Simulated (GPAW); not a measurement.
## Near-edge structure at the N K edge of Nb2N (P-3m1)

What does one-electron theory with a core hole give for the N K edge of Nb2N (P-3m1)?

Main program and level: GPAW 26.7.0; X-ray absorption from dipole matrix elements to empty bands, plane-wave PAW LDA.

### Step 1. The structure

The structure is trigonal, space group P-3m1 (No. 164). Conventional cell: a = 3.157 Å, b = 3.157 Å, c = 4.857 Å, α = 90.00°, β = 90.00°, γ = 120.00°. Nearest to Nb lie 3 N at 2.18 Å. Nearest to N lie 6 Nb at 2.18 Å. Farther neighbours and most contacts between anions are not listed.

Coordinates:

```xyz
3
Lattice="3.1574 0.0000 0.0000 -1.5787 2.7344 0.0000 0.0000 0.0000 4.8567" Properties=species:S:1:pos:R:3 pbc="T T T"
Nb    0.0000    1.8229    3.6308
Nb    1.5787    0.9115    1.2259
N     0.0000    0.0000    2.4283
```

### Step 2. The field without a hole

The ground state comes first: it tells whether the system has a gap, which decides how the excited electron is treated.

Contents of scf.py:

```python
import numpy as np
from ase import Atoms
from ase.parallel import parprint, paropen
from gpaw import GPAW, PW, FermiDirac, Mixer, MixerDif, setup_paths
from gpaw.test import gen
setup_paths.insert(0, '.')
gen('N', name='nch1s', xcname='LDA', corehole=(1, 0, 0), write_xml=True)
from gpaw.mpi import world
world.barrier()

atoms = Atoms('Nb2N',
    cell=[[3.15742006, 0, 0],
     [-1.57871003, 2.73440598, 0],
     [0, 0, 4.856693]],
    scaled_positions=[[0.33333333, 0.66666667, 0.74758],
     [0.66666667, 0.33333333, 0.25242],
     [0, 0, 0.5]],
    pbc=True)
atoms.calc = calc = GPAW(legacy_gpaw=True, mode=PW(500, force_complex_dtype=True), xc='LDA', setups={2: 'nch1s'},
    kpts={'size': (9, 9, 5), 'gamma': True}, occupations=FermiDirac(0.05),
    charge=0, mixer=Mixer(0.1, 5, 50), maxiter=150,
    convergence={'density': 0.0001, 'eigenstates': 1e-6}, txt='scf.txt')
energy = atoms.get_potential_energy() + calc.get_reference_energy()
ef = calc.get_fermi_level()
out = dict(energy=energy, fermi=ef, forces=atoms.get_forces().tolist())
parprint(f'all-electron energy {energy:.4f} eV, Fermi level {ef:.4f} eV')
ev = np.array([[calc.get_eigenvalues(k, s) for k in range(len(calc.get_ibz_k_points()))] for s in range(calc.get_number_of_spins())])
out['homo'], out['lumo'], out['counts'] = ev[ev < ef].max(), ev[ev > ef].min(), sorted(set((ev < ef).sum((0, 2)).tolist()))
out['filled'] = (ev[:, 0] < ef).sum(1).tolist()
import json
with paropen('out.json', 'w') as f:
    json.dump(out, f)
```

On the command line:

```console
$ OMP_NUM_THREADS=1 mpirun -n 4 gpaw python scf.py
```

Numbers of over 12 decimals in the logs are rounded to 6 here.

Log:

```text
Input parameters:
  convergence: {density: 0.0001,
                eigenstates: 1e-06}
  kpts: {gamma: True,
         size: (9, 9, 5)}
  maxiter: 150
  mixer: {backend: pulay,
          beta: 0.1,
          method: separate,
          nmaxold: 5,
          weight: 50}
  mode: {ecut: 500.0,
         force_complex_dtype: True,
         name: pw}
  occupations: {fixmagmom: False,
                name: fermi-dirac,
                width: 0.05}
  setups: {2: nch1s}

Initialize ...

[... PAW data sets ...]

Reference energy: -209061.934561  # eV

Spin-paired calculation

[... convergence settings ...]
Symmetries present (total): 8
  [... symmetry matrices ...]

405 k-points: 9 x 9 x 5 Monkhorst-Pack grid
73 k-points in the irreducible part of the Brillouin zone
       k-points in crystal coordinates                weights
   0:     0.00000000    0.00000000    0.00000000          1/405
   1:     0.00000000    0.00000000    0.20000000          2/405
   2:     0.00000000    0.00000000    0.40000000          2/405
   3:     0.11111111    0.00000000   -0.40000000          6/405
   4:     0.11111111    0.00000000   -0.20000000          6/405
   5:     0.11111111    0.00000000    0.00000000          6/405
   6:     0.11111111    0.00000000    0.20000000          6/405
   7:     0.11111111    0.00000000    0.40000000          6/405
   8:     0.11111111    0.11111111    0.00000000          6/405
   9:     0.11111111    0.11111111    0.20000000          8/405
          ...
  72:     0.44444444    0.44444444    0.40000000          4/405

Wave functions: Plane wave expansion
  Cutoff energy: 500.000 eV
  Number of coefficients (min, max): 1038, 1085
  Pulay-stress correction: 0.000000 eV/Ang^3 (de/decut=0.000000)
  Using FFTW library
  Wavefunction extrapolation:
    Improved wavefunction reuse through dual PAW basis

Occupation numbers: Fermi-Dirac:
  width: 0.0500  # eV

Eigensolver
   Davidson(niter=2)

Densities:
  Coarse grid: 18*18*27 grid
  Fine grid: 36*36*54 grid
  Total Charge: 0.000000

Density mixing:
  Method: separate
  Backend: pulay
  Linear mixing parameter: 0.1
  old densities: 5
  Width of damping distribution: 1.1
  Damping of long wavelength oscillations: 50

[... Hamiltonian set-up ...]
Number of atoms: 3
Number of atomic orbitals: 30
Number of bands in calculation: 23
Number of valence electrons: 31
Bands to converge: occupied

... initialized

Initializing position-dependent things.

Density initialized from atomic densities
Creating initial wave functions:
  23 bands from LCAO basis set

         Nb

       N
            Nb

Atomic positions and initial magnetic moments

Positions:
   0 Nb    -0.000000    1.822937    3.630767    ( 0.0000,  0.0000,  0.0000)
   1 Nb     1.578710    0.911469    1.225926    ( 0.0000,  0.0000,  0.0000)
   2 N      0.000000    0.000000    2.428346    ( 0.0000,  0.0000,  0.0000)

Unit cell:
           periodic     x           y           z      points  spacing
  1. axis:    yes    3.157420    0.000000    0.000000    18     0.1519
  2. axis:    yes   -1.578710    2.734406    0.000000    18     0.1519
  3. axis:    yes    0.000000    0.000000    4.856693    27     0.1799

  Lengths:   3.157420   3.157420   4.856693
  Angles:   90.000000  90.000000 120.000000

Effective grid spacing dv^(1/3) = 0.1686

iter:   1   -37.817374
iter:   2   -36.063589   -0.94  -1.00
iter:   3   -34.598496   -0.73  -1.11
iter:   4   -34.507234   -1.73  -1.38
iter:   5   -34.364805   -1.48  -1.47
iter:   6   -34.394430   -1.79  -1.87
iter:   7   -34.365206   -2.16  -2.25
iter:   8   -34.362392   -2.40  -2.27
iter:   9   -34.352562c  -3.10  -2.48
iter:  10   -34.352562c  -4.09  -3.38
iter:  11   -34.352546c  -5.61  -3.49
iter:  12   -34.352590c  -5.05  -3.60
iter:  13   -34.352543c  -5.30  -3.56
iter:  14   -34.352548c  -6.40c -4.21c

Converged after 14 iterations.

Dipole moment: (-0.000000, 0.000000, 0.000000) |e|*Ang

Energy contributions relative to reference atoms: (reference = -209061.934561)

Kinetic:         -3.616513
Potential:       -8.319937
External:        +0.000000
XC:             -22.103777
Entropy (-ST):   -0.014830
Local:           -0.304906
SIC:             +0.000000
--------------------------
Free energy:    -34.359963
Extrapolated:   -34.352548

Showing only first 2 kpts
 Kpt  Band  Eigenvalues  Occupancy
  0    13     11.47411    1.99979
  0    14     11.55670    1.99890
  0    15     11.58524    1.99805
  0    16     11.93975    0.92071

  1    13     11.00966    2.00000
  1    14     11.21151    2.00000
  1    15     11.23255    2.00000
  1    16     12.34647    0.00050

Fermi level: 11.93180

No gap
No difference between direct/indirect transitions

Forces in eV/Ang:
  0 Nb   -0.00000    0.29358   -0.79783
  1 Nb   -0.00000   -0.29358    0.79783
  2 N     0.00000    0.00000    0.00000
Scalar-relativistic atomic LDA calculation for N (Nitrogen, Z=7)
Core hole in 1s state (1s occupation: 2.0)
300 radial gridpoints.
|------------------------------------------------|
|------------------------------------------------|
[... the atom generator's iteration count ...]

Energy contributions:
-------------------------
Kinetic:      +53.816217
XC:            -6.142385
Potential:   -101.727472
-------------------------
Total:        -54.053639

state      eigenvalue         ekin         rmax
-----------------------------------------------
1s^2.0 :   -14.019608    21.782698        0.149
2s^2.0 :    -0.676924     2.368146        1.016
2p^3.0 :    -0.265967     1.838177        0.965
-----------------------------------------------
(units: Bohr and Hartree)

Generating PAW setup
Kinetic energy of the core from tauc = 43.592016
Cutoffs:
rc(s)=1.140
rc(p)=1.000
rc(d)=1.090
rc(vbar)=1.120
rc(comp)=1.090
rc(nct)=1.140

Kinetic energy of the core states: 43.565395
Charge: 0.0
Core electrons: 2.0
Valence electrons: 5.0
Pseudo-core charge: 0.013034
Shape function alpha=8.417
Pseudo-electron charge 5.012684
state    eigenvalue         norm
--------------------------------
2s(2) :    -0.676924     1.071713
*s    :     0.323076
2p(3) :    -0.265967     0.952074
*p    :     0.734033
*d    :     0.000000
--------------------------------

Diagonalizing with gridspacing h=0.050

state   all-electron     PAW
-------------------------------
2s:      -0.676924    -0.677975
2p:      -0.265967    -0.268121
*d:                    0.048644
*f:                    0.076426
-------------------------------
all-electron energy -209096.2871 eV, Fermi level 11.9318 eV
```

Elapsed: 14 s, on 4 MPI ranks of Intel Xeon Platinum 8488C (Sapphire Rapids), shared host; peak memory 0.18 GiB; 52 s of CPU time.

The mesh shows no gap, so the system is treated as a metal and the core electron is put at the Fermi level (neutral cell).

### Step 3. Spectrum without a core hole, N atom 3

This cheap baseline ignores the attraction of the hole: it shows the absorber's empty states as they are in the ground state. The data set with a hole of occupation 0 only carries the core orbital.

The absorber has 6 Nb at 2.18 Å (octahedral, site symmetry -3m).

Contents of xas.py:

```python
import numpy as np
from ase import Atoms
from ase.parallel import parprint, paropen
from gpaw import GPAW, PW, FermiDirac, Mixer, MixerDif, setup_paths
from gpaw.test import gen
setup_paths.insert(0, '.')
gen('N', name='nch1s', xcname='LDA', corehole=(1, 0, 0), write_xml=True)
from gpaw.mpi import world
world.barrier()

atoms = Atoms('Nb2N',
    cell=[[3.15742006, 0, 0],
     [-1.57871003, 2.73440598, 0],
     [0, 0, 4.856693]],
    scaled_positions=[[0.33333333, 0.66666667, 0.74758],
     [0.66666667, 0.33333333, 0.25242],
     [0, 0, 0.5]],
    pbc=True)
atoms.calc = calc = GPAW(legacy_gpaw=True, mode=PW(500, force_complex_dtype=True), xc='LDA', setups={2: 'nch1s'},
    kpts={'size': (12, 12, 7), 'gamma': True}, occupations=FermiDirac(0.1),
    charge=0, mixer=Mixer(0.1, 5, 50), maxiter=150,
    convergence={'density': 0.0001, 'eigenstates': 1e-6}, txt='scf.txt')
energy = atoms.get_potential_energy() + calc.get_reference_energy()
ef = calc.get_fermi_level()
out = dict(energy=energy, fermi=ef, forces=atoms.get_forces().tolist())
parprint(f'all-electron energy {energy:.4f} eV, Fermi level {ef:.4f} eV')
ev = np.array([[calc.get_eigenvalues(k, s) for k in range(len(calc.get_ibz_k_points()))] for s in range(calc.get_number_of_spins())])
out['homo'], out['lumo'], out['counts'] = ev[ev < ef].max(), ev[ev > ef].min(), sorted(set((ev < ef).sum((0, 2)).tolist()))
out['filled'] = (ev[:, 0] < ef).sum(1).tolist()

from ase.units import Ha
from gpaw.xas import dipole_matrix_elements
nb = int(calc.get_number_of_electrons() / 2) + 38
top = nb
nscf = calc.fixed_density(kpts={'size': (7, 7, 4), 'gamma': True},
    convergence={'eigenstates': 1.0}, txt='nscf.txt')
nscf.diagonalize_full_hamiltonian(nbands=nb)
cell = atoms.cell.array
ops = [cell.T @ U.T @ np.linalg.inv(cell.T) for U in nscf.wfs.kd.symmetry.op_scc]
E = np.arange(-25, 34, 0.1)
fwhm = np.interp(E, [4, 25], [0.9, 3.5])
Y, X, zero, highest = 0, 0, 1e9, 1e9
for spin in range(nscf.get_number_of_spins()):
    wfs = nscf.wfs
    mine = wfs.bd.get_slice()  # this rank's bands
    A = dipole_matrix_elements(wfs.setups[2])
    eps = np.zeros((wfs.kd.nibzkpts, nb))
    d = np.zeros((3, A.shape[1], wfs.kd.nibzkpts, nb), complex)
    for kpt in wfs.kpt_u:
        if kpt.s == spin and 2 in kpt.P_ani:
            eps[kpt.k, mine] = kpt.eps_n * Ha
            d[:, :, kpt.k, mine] = (kpt.weight * wfs.nspins / 2) ** 0.5 * np.inner(A, kpt.P_ani[2])
    world.sum(eps)
    world.sum(d)
    T = np.einsum('amkn,bmkn->abkn', d, d.conj()).real
    T = sum(np.einsum('ai,ijkn,bj->abkn', R, T, R) for R in ops) / len(ops)
    empty = eps > ef
    zero, highest = min(zero, eps[empty].min()), min(highest, eps[:, top - 1].min())
    lines = [(eps, T, empty)] if spin == 0 else lines + [(eps, T, empty)]
for eps, T, empty in lines:
    f = np.einsum('aakn->akn', T).reshape(3, -1)
    x = eps.ravel() - zero
    w = np.interp(x, E, fwhm) / 2.35482
    g = np.exp(-0.5 * ((E[:, None] - x) / w) ** 2) / (w * (2 * np.pi) ** 0.5)
    Y = Y + (f * empty.ravel()) @ g.T
    X = X + (f * ~empty.ravel()) @ g.T
out.update(E=E.round(2).tolist(), xas=Y.tolist(), xes=X.tolist(), zero=zero, valid=highest - zero, nk=len(eps), nb=nb)
for i in range(0, len(E), 10):
    parprint(f'{E[i]:7.2f}', *(f'{v:10.3e}' for v in Y[:, i]))
import json
with paropen('out.json', 'w') as f:
    json.dump(out, f)
```

On the command line:

```console
$ OMP_NUM_THREADS=1 mpirun -n 4 gpaw python xas.py
```

Log:

```text
Input parameters:
  convergence: {density: 0.0001,
                eigenstates: 1e-06}
  kpts: {gamma: True,
         size: (12, 12, 7)}
  maxiter: 150
  mixer: {backend: pulay,
          beta: 0.1,
          method: separate,
          nmaxold: 5,
          weight: 50}
  mode: {ecut: 500.0,
         force_complex_dtype: True,
         name: pw}
  occupations: {fixmagmom: False,
                name: fermi-dirac,
[...]
*p    :     0.734033
*d    :     0.000000
--------------------------------

Diagonalizing with gridspacing h=0.050

state   all-electron     PAW
-------------------------------
2s:      -0.676924    -0.677975
2p:      -0.265967    -0.268121
*d:                    0.048644
*f:                    0.076426
-------------------------------
all-electron energy -209096.2932 eV, Fermi level 11.8931 eV
[...]
32.00  1.037e-04  9.672e-05  1.127e-04
  33.00  9.744e-05  9.134e-05  1.268e-04
[key lines of the parts left out:]
Converged after 14 iterations.
Dipole moment: (-0.000000, 0.000000, 0.000000) |e|*Ang
Free energy:    -34.378422
Fermi level: 11.89312
```

Wall time 43 s (4 MPI ranks); peak memory 0.35 GiB; 2.8 min of CPU time.

The N K spectrum, N atom 3, no core hole (energy from the lowest empty level; intensity scaled to a mean of 1 over the first 20 eV; polarised curves are means over the symmetry-equivalent atoms):

```csv
E (eV),isotropic,ε ⊥ c,ε ∥ c
-2.0,0.00,0.00,0.00
-1.0,0.00,0.00,0.00
0.0,0.43,0.47,0.36
1.0,1.36,1.38,1.34
2.0,1.84,1.89,1.76
3.0,1.46,1.30,1.76
4.0,1.99,1.66,2.65
5.0,1.85,2.14,1.27
6.0,1.28,1.55,0.76
7.0,0.70,0.75,0.60
8.0,0.78,0.64,1.05
9.0,0.68,0.57,0.90
10.0,0.91,0.77,1.19
11.0,1.01,0.99,1.05
12.0,0.84,1.02,0.49
13.0,0.78,0.98,0.39
14.0,0.82,0.93,0.59
15.0,0.74,0.75,0.73
16.0,0.67,0.63,0.74
17.0,0.62,0.57,0.71
18.0,0.52,0.48,0.60
19.0,0.43,0.38,0.52
20.0,0.44,0.36,0.58
21.0,0.51,0.41,0.71
22.0,0.58,0.47,0.79
23.0,0.61,0.52,0.79
24.0,0.61,0.56,0.73
25.0,0.62,0.61,0.64
26.0,0.65,0.70,0.55
27.0,0.69,0.80,0.46
28.0,0.71,0.86,0.41
29.0,0.71,0.86,0.42
30.0,0.69,0.79,0.49
31.0,0.65,0.69,0.58
32.0,0.62,0.59,0.67
```

Main maxima below 24 eV (height): 1.7 eV (1.89), 4.1 eV (2.01), 7.7 eV (0.81), 10.8 eV (1.01) and 13.8 eV (0.82). A K edge sees empty p states; the first features are N p mixed into the empty d states of the Nb neighbours, and the broad ones above probably into the cations' higher empty bands.

The same matrix elements for filled bands give the N K emission of N atom 3 (ground-state approximation; energy from the lowest empty level, largest value 1):

| E (eV) | emission |
| --- | --- |
| -24.00 | 0.00 |
| -23.25 | 0.00 |
| -22.50 | 0.00 |
| -21.75 | 0.00 |
| -21.00 | 0.00 |
| -20.25 | 0.00 |
| -19.50 | 0.00 |
| -18.75 | 0.00 |
| -18.00 | 0.00 |
| -17.25 | 0.00 |
| -16.50 | 0.00 |
| -15.75 | 0.00 |
| -15.00 | 0.00 |
| -14.25 | 0.00 |
| -13.50 | 0.00 |
| -12.75 | 0.00 |
| -12.00 | 0.00 |
| -11.25 | 0.00 |
| -10.50 | 0.00 |
| -9.75 | 0.00 |
| -9.00 | 0.00 |
| -8.25 | 0.00 |
| -7.50 | 0.17 |
| -6.75 | 0.54 |
| -6.00 | 1.00 |
| -5.25 | 0.31 |
| -4.50 | 0.00 |
| -3.75 | 0.00 |
| -3.00 | 0.02 |
| -2.25 | 0.05 |
| -1.50 | 0.07 |
| -0.75 | 0.04 |
| 0.00 | 0.01 |
| 0.75 | 0.00 |
| 1.50 | 0.00 |
| 2.25 | 0.00 |
| 3.00 | 0.00 |

Emission maxima: -6.0 eV (1.00) and -1.6 eV (0.07).

### Step 4. Supercell without a hole, the energy reference

The photon energy needs a difference of total energies, so the cell and mesh of the coming hole run are first run without a hole.

scf.py: that of step 2 with these lines changed.

```diff
@@ -10,12 +10,33 @@
 
-atoms = Atoms('Nb2N',
-    cell=[[3.15742006, 0, 0],
-     [-1.57871003, 2.73440598, 0],
-     [0, 0, 4.856693]],
-    scaled_positions=[[0.33333333, 0.66666667, 0.74758],
-     [0.66666667, 0.33333333, 0.25242],
-     [0, 0, 0.5]],
+atoms = Atoms('Nb16N8',
+    cell=[[-4.73613009, -2.73440598, -4.856693],
+     [4.73613009, 2.73440598, -4.856693],
+     [3.15742006, -5.46881197, -4.856693]],
+    scaled_positions=[[0.66787667, 0.83454333, 0.75],
+     [0.16787667, 0.33454333, 0.75],
+     [0.91787667, 0.08454333, 0.25],
+     [0.79287667, 0.45954333, 0],
+     [0.29287667, 0.95954333, 0],
+     [0.41787667, 0.58454333, 0.25],
+     [0.04287667, 0.70954333, 0.5],
+     [0.54287667, 0.20954333, 0.5],
+     [0.70712333, 0.04045667, 0],
+     [0.20712333, 0.54045667, 0],
+     [0.95712333, 0.29045667, 0.5],
+     [0.83212333, 0.66545667, 0.25],
+     [0.33212333, 0.16545667, 0.25],
+     [0.45712333, 0.79045667, 0.5],
+     [0.08212333, 0.91545667, 0.75],
+     [0.58212333, 0.41545667, 0.75],
+     [0.75, 0.75, 0],
+     [0.25, 0.25, 0],
+     [0, 0, 0.5],
+     [0.875, 0.375, 0.25],
+     [0.375, 0.875, 0.25],
+     [0.5, 0.5, 0.5],
+     [0.125, 0.625, 0.75],
+     [0.625, 0.125, 0.75]],
     pbc=True)
-atoms.calc = calc = GPAW(legacy_gpaw=True, mode=PW(500, force_complex_dtype=True), xc='LDA', setups={2: 'nch1s'},
-    kpts={'size': (9, 9, 5), 'gamma': True}, occupations=FermiDirac(0.05),
+atoms.calc = calc = GPAW(legacy_gpaw=True, mode=PW(500, force_complex_dtype=True), xc='LDA', setups={16: 'nch1s'},
+    kpts={'size': (3, 3, 3), 'gamma': True}, occupations=FermiDirac(0.1),
     charge=0, mixer=Mixer(0.1, 5, 50), maxiter=150,
```

On the command line:

```console
$ OMP_NUM_THREADS=1 mpirun -n 4 gpaw python scf.py
```

Log:

```text
Input parameters:
  convergence: {density: 0.0001,
                eigenstates: 1e-06}
  kpts: {gamma: True,
         size: (3, 3, 3)}
  maxiter: 150
  mixer: {backend: pulay,
          beta: 0.1,
          method: separate,
          nmaxold: 5,
          weight: 50}
  mode: {ecut: 500.0,
         force_complex_dtype: True,
         name: pw}
  occupations: {fixmagmom: False,
                name: fermi-dirac,
[...]
<dir> UserWarning: Initial realspace grid (40,40,42) inconsistent with symmetries.
  warnings.warn(
<dir> UserWarning: Using symmetrized grid: (42,42,42).

  warnings.warn('Using symmetrized grid: ({},{},{}).\n'.format(*N_c))
<dir> UserWarning: Initial realspace grid (40,40,42) inconsistent with symmetries.
  warnings.warn(
<dir> UserWarning: Using symmetrized grid: (42,42,42).

  warnings.warn('Using symmetrized grid: ({},{},{}).\n'.format(*N_c))
all-electron energy -1672770.0918 eV, Fermi level 11.8637 eV
[key lines of the parts left out:]
Converged after 20 iterations.
Dipole moment: (0.000000, 0.000000, 0.000000) |e|*Ang
Free energy:   -274.806163
Fermi level: 11.86373
```

Elapsed: 2.5 min, on 4 MPI ranks; peak memory 0.44 GiB.

Reference energy: -1672770.092 eV with the cores included.

[end of part 1 of 3]

[Banner, clock and machine lines of the logs are left out without a mark of their own.]

[Logs are printed without paths, hosts, clocks, repeated set-up lines and the standing remarks that a program may print on its own settings, such as how far it seeks lower states.]

[Hosts, paths, dates, database ids (printed as entryN), source tags and the programs' standing remarks are cut or masked in the printed files.]

[Lists of maxima count a maximum above −3 eV only where it reaches 4 % of the highest in the window and stands out from its surroundings by 2 % of it (1.5 % where it reaches 55 %); shoulders and weaker maxima are passed over, and of the rest the first, up to two pre-edge ones and the few strongest are named.]
